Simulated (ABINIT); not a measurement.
# BeSe (F-43m): G0W0 in ABINIT against the bands in the screening

Wanted: the cheapest bands in the screening that holds the gap of BeSe (F-43m).

Calculated with ABINIT 10.8.3; PBE and many-body steps on it, plane waves.

The database entry behind the starting cell differs from later determinations by our own check (about 1.3 % short), so it need not match the best structure at ambient conditions.

### 1. Set-up

The structure is cubic, space group F-43m (No. 216). Conventional cell: a = 5.070 Å, b = 5.070 Å, c = 5.070 Å, α = 90.00°, β = 90.00°, γ = 90.00°. Be has 4 Se at 2.20 Å nearest. Se has 4 Be at 2.20 Å nearest. Farther neighbours and most contacts between anions are not listed.

Structure file:

```cif
data_structure
_symmetry_space_group_name_H-M 'P 1'
_symmetry_Int_Tables_number 1
_cell_length_a 3.5850
_cell_length_b 3.5850
_cell_length_c 3.5850
_cell_angle_alpha 60.000
_cell_angle_beta 60.000
_cell_angle_gamma 60.000
_cell_volume 32.58
loop_
_atom_site_label
_atom_site_type_symbol
_atom_site_fract_x
_atom_site_fract_y
_atom_site_fract_z
_atom_site_occupancy
Be1 Be 0.00000 0.00000 0.00000 1
Se2 Se 0.25000 0.25000 0.25000 1
```

The cell and positions come from the Crystallography Open Database and are kept as given unless a step says otherwise.

### 2. Screening, 4×4×4 mesh, 18 bands, screening to 106.1 eV

This step: ABINIT 10.8.3; RPA screening on PBE, plane waves, norm-conserving pseudopotentials.

The RPA dielectric matrix is built and inverted for each q.

run.abi reads:

```
acell 3*1.0 Angstrom
rprim 
  -0.000000000000 2.535000000000 2.535000000000
  2.535000000000 0.000000000000 2.535000000000
  2.535000000000 2.535000000000 -0.000000000000
ntypat 2
znucl 4 34
natom 2
typat 1 2
xred 
  0.000000000000 0.000000000000 0.000000000000
  0.250000000000 0.250000000000 0.250000000000
pp_dirpath "pseudos"
pseudos "Be.upf, Se.upf"
ecut 39
ngkpt 4 4 4
nshiftk 1
shiftk 0 0 0
kptopt 1
chksymbreak 0
istwfk *1
occopt 1
irdwfk 1
optdriver 3
nband 18
ecuteps 3.9
inclvkb 2
awtr 1
symchi 1
indata_prefix "in"
outdata_prefix "out"
tmpdata_prefix "tmp"
```

On the command line:

```sh
> OMP_NUM_THREADS=1 mpirun -n 4 abinit run.abi > log
```

Log:

```text
.Version 10.8.3 of ABINIT. v10.8.2 released Aug 2026.

 Symmetries : space group F-4 3 m (#216); Bravais cF (face-center cubic)
[... echo of the input left out ...]
== DATASET  1 ==================================================================
-   mpi_nproc: 4, omp_nthreads: 1 (-1 if OMP is not activated)

--- !DatasetInfo
iteration_state: {dtset: 1, }
dimensions: {natom: 2, nkpt: 8, mband: 18, nsppol: 1, nspinor: 1, nspden: 1, mpw: 2637, }
cutoff_energies: {ecut:  39.0, pawecutdg:  -1.0, }
electrons: {nelect:   2.00000000E+01, charge:   0.00000000E+00, occopt:   1.00000000E+00, tsmear:   1.00000000E-02, }

 SCREENING: Calculation of the susceptibility and dielectric matrices

 Based on a program developped by R.W. Godby, V. Olevano, G. Onida, and L. Reining.
 Incorporated in ABINIT by V. Olevano, G.-M. Rignanese, and M. Torrent.
.Using double precision arithmetic ; gwpc =  8

[... cell and pseudopotentials left out ...]
--------------------------------------------------------------------------------

 ==== K-mesh for the wavefunctions ====
 Number of points in the irreducible wedge :     8
[... list of points left out ...]
 Together with 24 symmetry operations and time-reversal symmetry
 yields    64 points in the full Brillouin Zone.

 ==== Q-mesh for the screening function ====
 Number of points in the irreducible wedge :     8
[... list of points left out ...]
 Together with 24 symmetry operations and time-reversal symmetry
 yields    64 points in the full Brillouin Zone.

 setmesh: FFT mesh size selected  =    25x   25x   25
          total number of points  =        15625

 vcoul_init : cutoff-mode = AUXILIARY_FUNCTION
 q-points for optical limit:   1
     1)      0.000010    0.000020    0.000030

- screening: taking advantage of time-reversal symmetry
- Maximum band index for partially occupied states nbvw = 10
- Remaining bands to be divided among processors   nbcw = 8
- Number of bands treated by each node ~2

 Number of electrons calculated from density =   20.0000; Expected =   20.0000
 average of density, n =  0.090964
 r_s =    1.3794
 omega_plasma =   29.0931 [eV]

 calculating chi0 at frequencies [eV] :
  1    0.000000E+00    0.000000E+00
  2    0.000000E+00    2.909312E+01

--------------------------------------------------------------------------------
  q-point number  1        q = ( 0.000000, 0.000000, 0.000000) [r.l.u.]
--------------------------------------------------------------------------------
[... chi0 elements left out ...]
 For q-point:  0.000010 0.000020 0.000030
  dielectric constant =   6.8718
  dielectric constant without local fields =   7.8583

  Average fulfillment of the sum rule on Im[epsilon] for q-point    1 :     12.70  [%]
[... wings left out ...]
  q-point number  2        q = ( 0.250000, 0.000000, 0.000000) [r.l.u.]
--------------------------------------------------------------------------------
[... chi0 elements left out ...]
  Average fulfillment of the sum rule on Im[epsilon] for q-point    2 :     34.45  [%]

 [... 6 further q-points ...]
```

It took 4.5 s on 4 MPI ranks of Arm Neoverse N1, shared host; peak memory 0.39 GiB; 17 s of CPU time.

This step gave:

```yaml
eps_infinity_with_local_fields_on_this_mesh_along_the_program_s_q_direction: 6.872
the_same_without_local_fields: 7.858
plasma_frequency: 29.09 eV
plane_waves_in_the_screening_matrix: 65
```

Local fields lower ε∞ by 13 %. On a Γ-centred mesh this coarse the value itself is usually too large, while a short band sum pulls it down.

### 3. 18 bands

The self-energy is evaluated for the states that the input lists, and the levels follow from it, in one-shot runs by the linearised quasiparticle equation.

This step: G0W0 on PBE, plane waves, norm-conserving pseudopotentials.

Changes to run.abi since step 2:

```diff
@@ -23,8 +23,17 @@
 irdwfk 1
-optdriver 3
-nband 18
+optdriver 4
+nband 28
+gwcalctyp 0
+ecutsigx 39
+symsigma 1
+nkptgw 2
+kptgw 
+  0.0000000000 0.0000000000 0.0000000000
+  0.5000000000 0.5000000000 0.0000000000
+bdgw 
+  8 14
+  9 12
 ecuteps 3.9
-inclvkb 2
-awtr 1
-symchi 1
+irdscr 1
+ppmodel 1
 indata_prefix "in"
```

Log:

```text
.Version 10.8.3 of ABINIT. v10.8.2 released Aug 2026.

 Symmetries : space group F-4 3 m (#216); Bravais cF (face-center cubic)
[... echo of the input left out ...]
== DATASET  1 ==================================================================
-   mpi_nproc: 4, omp_nthreads: 1 (-1 if OMP is not activated)

--- !DatasetInfo
iteration_state: {dtset: 1, }
dimensions: {natom: 2, nkpt: 8, mband: 28, nsppol: 1, nspinor: 1, nspden: 1, mpw: 2637, }
cutoff_energies: {ecut:  39.0, pawecutdg:  -1.0, }
electrons: {nelect:   2.00000000E+01, charge:   0.00000000E+00, occopt:   1.00000000E+00, tsmear:   1.00000000E-02, }

 SIGMA: Calculation of the GW corrections

 Based on a program developped by R.W. Godby, V. Olevano, G. Onida, and L. Reining.
 Incorporated in ABINIT by V. Olevano, G.-M. Rignanese, and M. Torrent.
.Using double precision arithmetic ; gwpc =  8

[... cell and pseudopotentials left out ...]
--------------------------------------------------------------------------------

 ==== K-mesh for the wavefunctions ====
 Number of points in the irreducible wedge :     8
[... list of points left out ...]
 Together with 24 symmetry operations and time-reversal symmetry
 yields    64 points in the full Brillouin Zone.

 ==== Q-mesh for screening function ====
 Number of points in the irreducible wedge :     8
[... list of points left out ...]
 Together with 24 symmetry operations and time-reversal symmetry
 yields    64 points in the full Brillouin Zone.

 vcoul_init : cutoff-mode = AUXILIARY_FUNCTION
 q-points for optical limit:   1
     1)      0.000010    0.000020    0.000030
 setmesh: FFT mesh size selected  =    40x   40x   40
          total number of points  =        64000

 Number of electrons calculated from density =   20.0000; Expected =   20.0000
 average of density, n =  0.090964
 r_s =    1.3794
 omega_plasma =   29.0931 [eV]

 === KS Band Gaps ===
  >>>> For spin  1
   Minimum direct gap =   4.6980 [eV], located at k-point      :   0.0000  0.0000  0.0000
   Fundamental gap    =   2.5364 [eV], Top of valence bands at :   0.0000  0.0000  0.0000
                                       Bottom of conduction at :   0.5000  0.5000  0.0000
 SIGMA fundamental parameters:
 PLASMON POLE MODEL  1
 number of plane-waves for SigmaX                 2637
 number of plane-waves for SigmaC and W             65
 number of plane-waves for wavefunctions          2637
 number of bands                                    28
 number of independent spin polarizations            1
 number of spinorial components                      1
 number of k-points in IBZ                           8
 number of q-points in IBZ                           8
 number of symmetry operations                      24
 number of k-points in BZ                           64
 number of q-points in BZ                           64
 number of frequencies for dSigma/dE                 9
 frequency step for dSigma/dE [eV]                0.25
 number of omega for Sigma on real axis              0
 max omega for Sigma on real axis  [eV]           0.00
 zcut for avoiding poles [eV]                     0.10

 EPSILON^-1 parameters (SCR file):
 dimension of the eps^-1 matrix on file             65
 dimension of the eps^-1 matrix used                65
 number of plane-waves for wavefunctions          2637
 number of bands                                    18
 number of q-points in IBZ                           8
 number of frequencies                               2
 number of real frequencies                          1
 number of imag frequencies                          1

 matrix elements of self-energy operator (all in [eV])

 Perturbative Calculation

--- !SelfEnergy_ee
iteration_state: {dtset: 1, }
kpoint     : [   0.000,    0.000,    0.000, ]
spin       : 1
KS_gap     :    4.698
QP_gap     :    6.583
Delta_QP_KS:    1.885
data: !SigmaeeData |
     Band     E0 <VxcDFT>   SigX SigC(E0)      Z dSigC/dE  Sig(E)    E-E0       E
        8   4.095 -14.348 -18.023   2.435   0.816  -0.225 -15.360  -1.012   3.083
        9   4.095 -14.348 -18.023   2.435   0.816  -0.225 -15.360  -1.012   3.083
       10   4.095 -14.348 -18.023   2.435   0.816  -0.225 -15.360  -1.012   3.083
       11   8.793 -12.390  -7.761  -3.566   0.822  -0.217 -11.517   0.873   9.666
       12   9.119 -10.924  -5.780  -3.481   0.818  -0.222  -9.564   1.360  10.479
       13   9.119 -10.924  -5.780  -3.481   0.818  -0.222  -9.564   1.360  10.479
       14   9.119 -10.924  -5.780  -3.481   0.818  -0.222  -9.564   1.360  10.479

--- !SelfEnergy_ee
iteration_state: {dtset: 1, }
kpoint     : [   0.500,    0.500,    0.000, ]
spin       : 1
KS_gap     :    5.347
QP_gap     :    7.209
Delta_QP_KS:    1.862
data: !SigmaeeData |
     Band     E0 <VxcDFT>   SigX SigC(E0)      Z dSigC/dE  Sig(E)    E-E0       E
        9   1.285 -12.815 -17.053   2.939   0.798  -0.253 -13.852  -1.037   0.247
       10   1.285 -12.815 -17.053   2.939   0.798  -0.253 -13.852  -1.037   0.247
       11   6.631  -9.438  -5.262  -3.185   0.831  -0.203  -8.613   0.825   7.456
       12   8.295 -10.266  -5.601  -3.286   0.826  -0.210  -9.126   1.140   9.434

== END DATASET(S) ==============================================================
================================================================================

 -outvars: echo values of variables after computation  --------
           etotal      0.0000000000E+00
            nband          28
             nkpt           8
          spgroup         216
 [... the other variables as echoed above ...]

 Calculation completed.
```

The job ended after 3.9 s (4 MPI ranks; peak memory 0.51 GiB; 15 s of CPU time).

This step gave:

| Item | Value |
| --- | --- |
| G0W0 gap on the points computed | 4.373 eV |
| starting gap on the mesh | 2.536 eV |
| k of the valence top | 0, 0, 0 |
| k of the conduction bottom | 0.5, 0.5, 0 |
| Z at the valence top | 0.816 |
| Z at the conduction bottom | 0.831 |
| least direct G0W0 gap on the computed points | 6.583 eV |

The gap on the mesh goes from 2.54 eV to 4.37 eV, a correction of +1.84 eV.

### 4. Screening, 4×4×4 mesh, 28 bands, screening to 106.1 eV

This step: RPA screening on PBE, plane waves, norm-conserving pseudopotentials.

Changes to run.abi since step 3:

```diff
@@ -23,17 +23,8 @@
 irdwfk 1
-optdriver 4
+optdriver 3
 nband 28
-gwcalctyp 0
-ecutsigx 39
-symsigma 1
-nkptgw 2
-kptgw 
-  0.0000000000 0.0000000000 0.0000000000
-  0.5000000000 0.5000000000 0.0000000000
-bdgw 
-  8 14
-  9 12
 ecuteps 3.9
-irdscr 1
-ppmodel 1
+inclvkb 2
+awtr 1
+symchi 1
 indata_prefix "in"
```

Log:

```text
.Version 10.8.3 of ABINIT. v10.8.2 released Aug 2026.

 Symmetries : space group F-4 3 m (#216); Bravais cF (face-center cubic)
[... echo of the input left out ...]
== DATASET  1 ==================================================================
-   mpi_nproc: 4, omp_nthreads: 1 (-1 if OMP is not activated)

--- !DatasetInfo
iteration_state: {dtset: 1, }
dimensions: {natom: 2, nkpt: 8, mband: 28, nsppol: 1, nspinor: 1, nspden: 1, mpw: 2637, }
cutoff_energies: {ecut:  39.0, pawecutdg:  -1.0, }
electrons: {nelect:   2.00000000E+01, charge:   0.00000000E+00, occopt:   1.00000000E+00, tsmear:   1.00000000E-02, }

 SCREENING: Calculation of the susceptibility and dielectric matrices

 Based on a program developped by R.W. Godby, V. Olevano, G. Onida, and L. Reining.
 Incorporated in ABINIT by V. Olevano, G.-M. Rignanese, and M. Torrent.
.Using double precision arithmetic ; gwpc =  8

[... cell and pseudopotentials left out ...]
--------------------------------------------------------------------------------

 ==== K-mesh for the wavefunctions ====
 Number of points in the irreducible wedge :     8
[... list of points left out ...]
 Together with 24 symmetry operations and time-reversal symmetry
 yields    64 points in the full Brillouin Zone.

 ==== Q-mesh for the screening function ====
 Number of points in the irreducible wedge :     8
[... list of points left out ...]
 Together with 24 symmetry operations and time-reversal symmetry
 yields    64 points in the full Brillouin Zone.

 setmesh: FFT mesh size selected  =    25x   25x   25
          total number of points  =        15625

 vcoul_init : cutoff-mode = AUXILIARY_FUNCTION
 q-points for optical limit:   1
     1)      0.000010    0.000020    0.000030

- screening: taking advantage of time-reversal symmetry
- Maximum band index for partially occupied states nbvw = 10
- Remaining bands to be divided among processors   nbcw = 18
- Number of bands treated by each node ~4

 Number of electrons calculated from density =   20.0000; Expected =   20.0000
 average of density, n =  0.090964
 r_s =    1.3794
 omega_plasma =   29.0931 [eV]

 calculating chi0 at frequencies [eV] :
  1    0.000000E+00    0.000000E+00
  2    0.000000E+00    2.909312E+01

--------------------------------------------------------------------------------
  q-point number  1        q = ( 0.000000, 0.000000, 0.000000) [r.l.u.]
--------------------------------------------------------------------------------
[... chi0 elements left out ...]
 For q-point:  0.000010 0.000020 0.000030
  dielectric constant =   6.9100
  dielectric constant without local fields =   7.8941

  Average fulfillment of the sum rule on Im[epsilon] for q-point    1 :     27.82  [%]
[... wings left out ...]
  q-point number  2        q = ( 0.250000, 0.000000, 0.000000) [r.l.u.]
--------------------------------------------------------------------------------
[... chi0 elements left out ...]
  Average fulfillment of the sum rule on Im[epsilon] for q-point    2 :     43.40  [%]

 [... 6 further q-points ...]
```

It took 6.8 s on 4 MPI ranks; peak memory 0.41 GiB.

Numbers from this step:

```yaml
eps_infinity_with_local_fields_on_this_mesh_along_the_program_s_q_direction: 6.91
the_same_without_local_fields: 7.894
plasma_frequency: 29.09 eV
plane_waves_in_the_screening_matrix: 65
```

[end of part 1 of 2]

[Paths, hosts, dates, memory and timing lines, banners, echoed tables and standing remarks are left out of the program output.]

[Logs are printed without paths, hosts, clocks, repeated set-up lines and the standing remarks that a program may print on its own settings, such as how far it seeks lower states.]

[Runs of the session that timed out or met a known fault of the program may be left out.]

[Hosts, paths, dates, database ids (printed as entryN), source tags and the programs' standing remarks are cut or masked in the printed files.]

[G0W0 gaps are taken among the corrected bands and points alone; a level outside them can change the order at an edge.]

[Where the unnamed code stands beside ABINIT at settings called matched, ABINIT's density can come from a denser mesh and the files from another edition; pairs whose starting gaps differed by over 0.03 eV were left out, so agreement reads better than it is.]
